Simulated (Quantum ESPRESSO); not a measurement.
Records of electronic-structure calculations.

SiC (Moissanite 3C): what a setting does to the phonons. The structure is cubic, space group F-43m (No. 216). Conventional cell: a = 4.325 Å, b = 4.325 Å, c = 4.325 Å, α = 90.00°, β = 90.00°, γ = 90.00°. Nearest to Si lie 4 C at 1.87 Å. C has 4 Si at 1.87 Å nearest. Farther neighbours are not listed. The calculation used DFT LDA, scalar-relativistic, plane waves, PseudoDojo norm-conserving pseudopotentials in Quantum ESPRESSO 7.5, with cutoff 82 Ry, 12×12×12 k-mesh, fixed occupations, response threshold 1.00e-18, field response on, q point (0, 0, 0) in one of its runs. The space group after relaxation is F-43m, the volume per atom is 10.1 Å³ and the gap on the k-mesh is 1.31 eV. The highest optical zone-centre mode (no LO-TO term) is 798.3 cm⁻¹ and the highest mode moved by the LO-TO term is 974.1 cm⁻¹. The mean high-frequency dielectric constant is 6.88 and the largest Born charge in size (third of the trace) is 2.72 e. The mean static dielectric constant is 10.2, the imaginary optical modes at the zone centre (no q mesh in this session) are none and the shift between the two tightest values of ecutwfc is 0.040 cm⁻¹. The shift between the two tightest values of k divisions is 0 cm⁻¹ and the shift between the two tightest values of ecutrho/ecutwfc is 0 cm⁻¹. The shift between the two tightest values of conv_thr is 0 cm⁻¹. The shift between the two tightest values of tr2_ph is 0 cm⁻¹. The cheapest settings within 5 cm⁻¹ each is 41 Ry, 4×4×4 k-points, tr2_ph 1e-12. The cheapest settings that hold 1 cm⁻¹ one at a time miss the base run by 0.7 cm⁻¹ when run together (acoustic modes at Γ apart), at 12 % of its CPU time. The cheapest settings that hold 5 cm⁻¹ one at a time miss the base run by 8.3 cm⁻¹ when run together (acoustic modes at Γ apart), at 8 % of its CPU time. These are harmonic frequencies at zero temperature: anharmonic shifts and linewidths and thermal expansion are left out.

Wall times in the study that this comes from, which may hold more runs than are used here (LDA, SiC, 2 atoms), on shared hosts:

| program | run | k-mesh | cutoff | hardware | runs | wall time |
| --- | --- | --- | --- | --- | --- | --- |
| Quantum ESPRESSO's pw.x | SCF | 2×2×2 to 16×16×16 | 29 Ry to 102 Ry | 4 MPI ranks of Intel Xeon 6975P-C (Granite Rapids) | 25 | 1.2 to 8.7 s each |
| Quantum ESPRESSO's pw.x | cell relaxation | 12×12×12 | 82 Ry | 4 MPI ranks of Intel Xeon 6975P-C (Granite Rapids) | 1 | 14 s |
| Quantum ESPRESSO's ph.x | phonons by linear response | 4×4×4 to 16×16×16 | 41 Ry to 102 Ry | 4 MPI ranks of Intel Xeon 6975P-C (Granite Rapids) | 18 | 1.9 to 57 s each |
| Quantum ESPRESSO's dynmat.x | zone-centre modes, IR and Raman | 12×12×12 | 82 Ry | 1 thread of Intel Xeon 6975P-C (Granite Rapids) | 2 | 0.68 to 0.73 s each |
| Quantum ESPRESSO's ph.x | phonons by linear response (altered settings) | 2×2×2 to 12×12×12 | 29 Ry to 82 Ry | 4 MPI ranks of Intel Xeon 6975P-C (Granite Rapids) | 15 | 4 to 30 s each |

Each time is that of one step. Some steps read the files of earlier runs, which need not all be listed here.

[Hosts, paths, dates, database ids (printed as entryN), source tags and the programs' standing remarks are cut or masked in the printed files.]
